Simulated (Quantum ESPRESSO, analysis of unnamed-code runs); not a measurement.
# Al2HgS4 (Fd-3m), nudged elastic band: V_S hop (3.2 Å) (q = +2) (Quantum ESPRESSO), part 2 of 3

How high is the barrier when S changes place in Al2HgS4 (Fd-3m)? The case: V_S hop (3.2 Å), charge +2, in a cell of 56 host atoms with 1 S taken out.

Quantum ESPRESSO 7.5; Quantum ESPRESSO plane-wave DFT, PBEsol, GBRV 1.5 PBEsol potentials; nudged elastic band between two relaxed defect structures at fixed charge in a uniform background.

So far: Starting point; Relaxation of the start point, charge +2.

## (3) Relaxation of the end point, charge +2

Level of this step: Quantum ESPRESSO plane-wave DFT, PBEsol, GBRV 1.5 PBEsol potentials; relaxation of all atoms of a defect supercell at fixed charge in a uniform background (Quantum ESPRESSO).

The end point is relaxed in the same cell and settings, so that the two energies compare. Atoms more than 3.2 Å from the middle of the hop start where the first relaxation left them, the nearer ones on or close to their ideal places, with small random displacements.

File pw.in:

```
&CONTROL
  calculation = 'relax'
  prefix = 'pwscf'
  outdir = './tmp'
  pseudo_dir = './pseudo'
  tprnfor = .true.
  disk_io = 'low'
  nstep = 70
  forc_conv_thr = 0.0012
  etot_conv_thr = 0.0001
/
&SYSTEM
  ibrav = 0
  nat = 55
  ntyp = 3
  ecutwfc = 40
  ecutrho = 324
  nbnd = 168
  occupations = 'fixed'
  tot_charge = 2
  nosym = .true.
/
&ELECTRONS
  conv_thr = 6d-08
  electron_maxstep = 100
  mixing_beta = 0.5
/
&IONS
  ion_dynamics = 'bfgs'
/
ATOMIC_SPECIES
Al    26.9815 al_pbesol_v1.uspp.F.UPF
Hg   200.5920 hg_pbesol_v1.uspp.F.UPF
S     32.0600 s_pbesol_v1.4.uspp.F.UPF
CELL_PARAMETERS angstrom
  10.2731096174    0.0000000000    0.0000000000
   0.0000000000   10.2731096174    0.0000000000
   0.0000000000    0.0000000000   10.2731096174
ATOMIC_POSITIONS crystal
Al     0.1243158953    0.3726227232    0.3744595299
Al     0.1229156890    0.8746603957    0.8758482531
[... 1 atom line left out ...]
Al     0.6252393366    0.8740746940    0.3751845635
[... 3 atom lines left out ...]
Al     0.8754617823    0.6254906833    0.3757025126
[... 3 atom lines left out ...]
Al     0.8747973758    0.8744017945    0.1242593040
[... 3 atom lines left out ...]
Al     0.6256029690    0.6250884447    0.1257590408
[... 1 atom line left out ...]
Hg     0.2572534738    0.7597714475    0.2402672892
[... 4 atom lines left out ...]
Hg     0.4995091093   -0.0019844037    0.0012759949
[... 2 atom lines left out ...]
S      0.3921427039    0.6084884124    0.1089845173
[... 4 atom lines left out ...]
S      0.6075376064    0.3930519752    0.1095286924
[... 6 atom lines left out ...]
S      0.3917656450    0.8910330315    0.3895758469
[... 5 atom lines left out ...]
S      0.8603229387    0.6407044400    0.1394133519
[... 3 atom lines left out ...]
S      0.6403958559    0.6411031584    0.3598420732
[... 6 atom lines left out ...]
S      0.8601792014    0.8592557998    0.3597453592
K_POINTS gamma
```

The run is started by

```sh
$ OMP_NUM_THREADS=1 mpirun -n 4 pw.x -in pw.in > pw.out
```

The log of the run:

```text
[shortened: banners, details of potentials and solvers, and blank lines are left out]
[banner, memory and clock lines left out]
     gamma-point specific algorithms are used
     one sub-group per band group will be used
     bravais-lattice index     =            0
     lattice parameter (alat)  =      19.4134  a.u.
     unit-cell volume          =    7316.4830 (a.u.)^3
     number of atoms/cell      =           55
     number of atomic types    =            3
     number of electrons       =       328.00
     number of Kohn-Sham states=          168
     kinetic-energy cutoff     =      40.0000  Ry
     charge density cutoff     =     324.0000  Ry
     scf convergence threshold =      6.0E-08
     mixing beta               =       0.5000
     number of iterations used =            8  plain     mixing
     energy convergence thresh.=      1.0E-04
     force convergence thresh. =      1.2E-03
     Exchange-correlation= SLA  PW   PSX  PSC
                           (   1   4  10   8   0   0   0)
     nstep                     =           70
     crystal axes: (cart. coord. in units of alat)
               a(1) = (   1.000000   0.000000   0.000000 )
               a(2) = (   0.000000   1.000000   0.000000 )
               a(3) = (   0.000000   0.000000   1.000000 )
     PseudoPot. # 1 for Al read from file:
     al_pbesol_v1.uspp.F.UPF
     Pseudo is Ultrasoft + core correction, Zval =  3.0
[...]
PseudoPot. # 2 for Hg read from file:
     hg_pbesol_v1.uspp.F.UPF
     Pseudo is Ultrasoft + core correction, Zval = 12.0
[...]
PseudoPot. # 3 for S  read from file:
     s_pbesol_v1.4.uspp.F.UPF
     Pseudo is Ultrasoft + core correction, Zval =  6.0
[...]
atomic species   valence    mass     pseudopotential
     Al                3.00    26.98150     Al( 1.00)
     Hg               12.00   200.59200     Hg( 1.00)
     S                 6.00    32.06000     S ( 1.00)
     No symmetry found
     site n.     atom                  positions (alat units)
         1        Al     tau(   1) = (   0.1243159   0.3726227   0.3744595  )
         2        Al     tau(   2) = (   0.1229157   0.8746604   0.8758483  )
         3        Al     tau(   3) = (   0.6244125   0.3725909   0.8744215  )
         4        Al     tau(   4) = (   0.6252393   0.8740747   0.3751846  )
         5        Al     tau(   5) = (   0.3714487   0.1256810   0.3743863  )
         6        Al     tau(   6) = (   0.3714069   0.6256621   0.8743902  )
         7        Al     tau(   7) = (   0.8734065   0.1241106   0.8758789  )
         8        Al     tau(   8) = (   0.8754618   0.6254907   0.3757025  )
[...]
number of k points=     1
                       cart. coord. in units 2pi/alat
        k(    1) = (   0.0000000   0.0000000   0.0000000), wk =   2.0000000
     Dense  grid:   360564 G-vectors     FFT dimensions: ( 120, 120, 120)
     Smooth grid:   125012 G-vectors     FFT dimensions: (  80,  80,  80)
     starting charge     329.9608, renormalised to     328.0000
     Self-consistent Calculation
     iteration #  1     ecut=    40.00 Ry     beta= 0.50
     total energy              =   -1714.41196442 Ry
     estimated scf accuracy    <       3.29272474 Ry
     iteration #  2     ecut=    40.00 Ry     beta= 0.50
     total energy              =   -1714.87038436 Ry
     estimated scf accuracy    <       1.47560256 Ry
     iteration #  3     ecut=    40.00 Ry     beta= 0.50
     total energy              =   -1715.27387631 Ry
     estimated scf accuracy    <       0.43150811 Ry
[...]
estimated scf accuracy    <       0.00000973 Ry
     iteration # 10     ecut=    40.00 Ry     beta= 0.50
     total energy              =   -1715.31558395 Ry
     estimated scf accuracy    <       0.00000276 Ry
[... 211 further cycles ...]
     iteration #  7     ecut=    40.00 Ry     beta= 0.50
     total energy              =   -1715.47692064 Ry
     estimated scf accuracy    <          2.0E-09 Ry
     iteration #  8     ecut=    40.00 Ry     beta= 0.50
     End of self-consistent calculation
          k = 0.0000 0.0000 0.0000 ( 15672 PWs)   bands (ev):
    -7.6546  -7.0479  -7.0439  -7.0256  -6.9975  -6.9958  -6.9317  -6.4077
    -6.0195  -6.0125  -6.0010  -5.9681  -5.9672  -5.9028  -5.8998  -5.8980
    -5.8327  -5.8253  -5.8246  -5.8107  -5.7662  -5.7635  -5.6664  -5.5285
    -5.5267  -5.4230  -5.4225  -5.3872  -5.3666  -5.3664  -5.3571  -0.7921
    -0.7901  -0.7172  -0.6694  -0.6288  -0.6266  -0.4520  -0.4466  -0.4156
    -0.4142  -0.3732  -0.3560  -0.3556  -0.1997  -0.1876  -0.1857  -0.1224
    -0.1210  -0.1029  -0.1025  -0.1011  -0.0405  -0.0402   0.0154   0.0182
     0.0207   0.0217   0.0396   0.0677   0.0684   0.0834   0.0860   0.0973
[...]
highest occupied, lowest unoccupied level (ev):     6.2638    7.5244
!    total energy              =   -1715.47692064 Ry
     estimated scf accuracy    <          4.8E-10 Ry
     The total energy is the sum of the following terms:
     one-electron contribution =    -205.99159652 Ry
     hartree contribution      =     306.17671113 Ry
     xc contribution           =    -637.70765783 Ry
     ewald contribution        =   -1177.95437742 Ry
     convergence has been achieved in   8 iterations
     Forces acting on atoms (cartesian axes, Ry/au):
     atom    1 type  1   force =    -0.00017777   -0.00009695    0.00036209
     atom    2 type  1   force =    -0.00020972    0.00019777    0.00027942
     atom    3 type  1   force =    -0.00046207   -0.00093395    0.00020940
     atom    4 type  1   force =     0.00006156   -0.00049207   -0.00089096
     atom    5 type  1   force =    -0.00019289   -0.00061774   -0.00033109
     atom    6 type  1   force =    -0.00024881    0.00034513    0.00072400
     atom    7 type  1   force =    -0.00078806   -0.00042452    0.00036669
     atom    8 type  1   force =    -0.00085724    0.00008767   -0.00013993
[...]
Total force =     0.006465     Total SCF correction =     0.000070
     Energy error            =      9.6E-05 Ry
     Gradient error          =      1.5E-03 Ry/Bohr
     number of scf cycles    =  25
     number of bfgs steps    =  24
     energy             old  =   -1715.4768244079 Ry
     energy             new  =   -1715.4769206358 Ry
     CASE: energy            _new < energy            _old
     new trust radius        =       0.0144248870 bohr
     new conv_thr            =       0.0000000006 Ry
ATOMIC_POSITIONS (crystal)
Al               0.1225522811        0.3763561926        0.3732821057
Al               0.1249794762        0.8742728175        0.8725398714
Al               0.6253316363        0.3744055926        0.8724664371
Al               0.6225948582        0.8754708419        0.4082494856
Al               0.3720410292        0.1273867567        0.3818185944
Al               0.3720515525        0.6181203507        0.8725338062
Al               0.8817037453        0.1271796865        0.8727636038
Al               0.8692096111        0.6288999544        0.3710645441
[...]
Self-consistent Calculation
     iteration #  1     ecut=    40.00 Ry     beta= 0.50
     total energy              =   -1715.47698194 Ry
     estimated scf accuracy    <       0.00003236 Ry
     iteration #  2     ecut=    40.00 Ry     beta= 0.50
     total energy              =   -1715.47698746 Ry
     estimated scf accuracy    <       0.00000812 Ry
     iteration #  3     ecut=    40.00 Ry     beta= 0.50
     total energy              =   -1715.47698902 Ry
     estimated scf accuracy    <       0.00000127 Ry
[...]
estimated scf accuracy    <       0.00000003 Ry
     iteration #  6     ecut=    40.00 Ry     beta= 0.50
     total energy              =   -1715.47698930 Ry
     estimated scf accuracy    <          3.8E-09 Ry
     iteration #  7     ecut=    40.00 Ry     beta= 0.50
     total energy              =   -1715.47698930 Ry
     estimated scf accuracy    <          8.1E-10 Ry
     iteration #  8     ecut=    40.00 Ry     beta= 0.50
     End of self-consistent calculation
          k = 0.0000 0.0000 0.0000 ( 15672 PWs)   bands (ev):
    -7.6541  -7.0459  -7.0423  -7.0281  -6.9958  -6.9947  -6.9326  -6.4069
    -6.0198  -6.0120  -6.0047  -5.9682  -5.9678  -5.9025  -5.9000  -5.8959
    -5.8313  -5.8254  -5.8252  -5.8118  -5.7632  -5.7623  -5.6660  -5.5274
    -5.5266  -5.4231  -5.4226  -5.3880  -5.3657  -5.3653  -5.3539  -0.7900
    -0.7886  -0.7151  -0.6712  -0.6286  -0.6264  -0.4506  -0.4471  -0.4175
    -0.4123  -0.3713  -0.3561  -0.3558  -0.2016  -0.1865  -0.1850  -0.1217
    -0.1206  -0.1027  -0.1026  -0.1019  -0.0407  -0.0407   0.0140   0.0200
     0.0218   0.0227   0.0396   0.0671   0.0685   0.0827   0.0854   0.0969
[...]
highest occupied, lowest unoccupied level (ev):     6.2649    7.5241
!    total energy              =   -1715.47698930 Ry
     estimated scf accuracy    <          1.1E-10 Ry
     The total energy is the sum of the following terms:
     one-electron contribution =    -205.94148059 Ry
     hartree contribution      =     306.15336656 Ry
     xc contribution           =    -637.70576331 Ry
     ewald contribution        =   -1177.98311195 Ry
     convergence has been achieved in   8 iterations
     Forces acting on atoms (cartesian axes, Ry/au):
     atom    1 type  1   force =     0.00021687   -0.00015092    0.00043912
     atom    2 type  1   force =    -0.00013177    0.00019205    0.00051130
     atom    3 type  1   force =    -0.00010718   -0.00077877    0.00040734
     atom    4 type  1   force =    -0.00019771   -0.00013010   -0.00008445
     atom    5 type  1   force =    -0.00010938   -0.00041522   -0.00033516
     atom    6 type  1   force =    -0.00018783    0.00036537    0.00049595
     atom    7 type  1   force =    -0.00068649   -0.00035962    0.00033847
     atom    8 type  1   force =    -0.00089436    0.00050720   -0.00056120
[...]
Total force =     0.005640     Total SCF correction =     0.000030
     Energy error            =      6.9E-05 Ry
     Gradient error          =      1.0E-03 Ry/Bohr
     bfgs converged in  26 scf cycles and  25 bfgs steps
     (criteria: energy <  1.0E-04 Ry, force <  1.2E-03 Ry/Bohr)
     End of BFGS Geometry Optimization
     Final energy             =   -1715.4769893001 Ry
Begin final coordinates
ATOMIC_POSITIONS (crystal)
Al               0.1225522811        0.3763561926        0.3732821057
Al               0.1249794762        0.8742728175        0.8725398714
Al               0.6253316363        0.3744055926        0.8724664371
Al               0.6225948582        0.8754708419        0.4082494856
Al               0.3720410292        0.1273867567        0.3818185944
Al               0.3720515525        0.6181203507        0.8725338062
Al               0.8817037453        0.1271796865        0.8727636038
Al               0.8692096111        0.6288999544        0.3710645441
[...]
End final coordinates
```

Step by step (22 of 26):

```
step  energy less that of the first step (eV)
   0                                   0.0000
   1                                  -0.4005
   2                                  -0.7606
   4                                  -1.4271
   5                                  -1.5235
   6                                  -1.6304
   7                                  -1.7576
   8                                  -1.8802
  10                                  -2.0020
  11                                  -2.0649
  12                                  -2.1104
  13                                  -2.1252
  14                                  -2.1388
  15                                  -2.1534
  17                                  -2.1734
  18                                  -2.1804
  19                                  -2.1853
  20                                  -2.1883
  21                                  -2.1903
  23                                  -2.1938
  24                                  -2.1951
  25                                  -2.1960
```

The atoms that moved most (Å):

```
atom      dx      dy      dz  length
Hg23  -0.362   0.386  -0.380   0.652
Hg24   0.353   0.374  -0.363   0.629
Al16  -0.031  -0.343  -0.013   0.345
 Al4  -0.027   0.014   0.340   0.341
Al12   0.326   0.014  -0.001   0.326
Hg18   0.004  -0.196   0.195   0.276
Hg19  -0.005  -0.182   0.195   0.267
Hg20  -0.005  -0.195   0.182   0.267
```

Neighbours of S48 at the end:

```
atom  distance (Å)
Al16         2.405
 Al4         2.405
 Al8         2.457
Hg24         2.541
 S55         3.163
 S44         3.163
 S38         3.526
 S26         3.526
```

Read from the output:

- highest filled level: 6.265 eV
- lowest empty level: 7.524 eV
- r.m.s. move of the farther half of the atoms: 0.06746 Å
- largest move from the ideal geometry of this structure, a common shift of the far atoms taken out: 0.6076 Å

The relaxation gained 2.196 eV and ended with a largest force component of 0.026 eV/Å. The end lies within 1 meV of the start.

[end of part 2 of 3]

[Logs are printed without paths, hosts, clocks, repeated set-up lines and the standing remarks that a program may print on its own settings, such as how far it seeks lower states.]

[Hosts, paths, dates, database ids (printed as entryN), source tags and the programs' standing remarks are cut or masked in the printed files.]
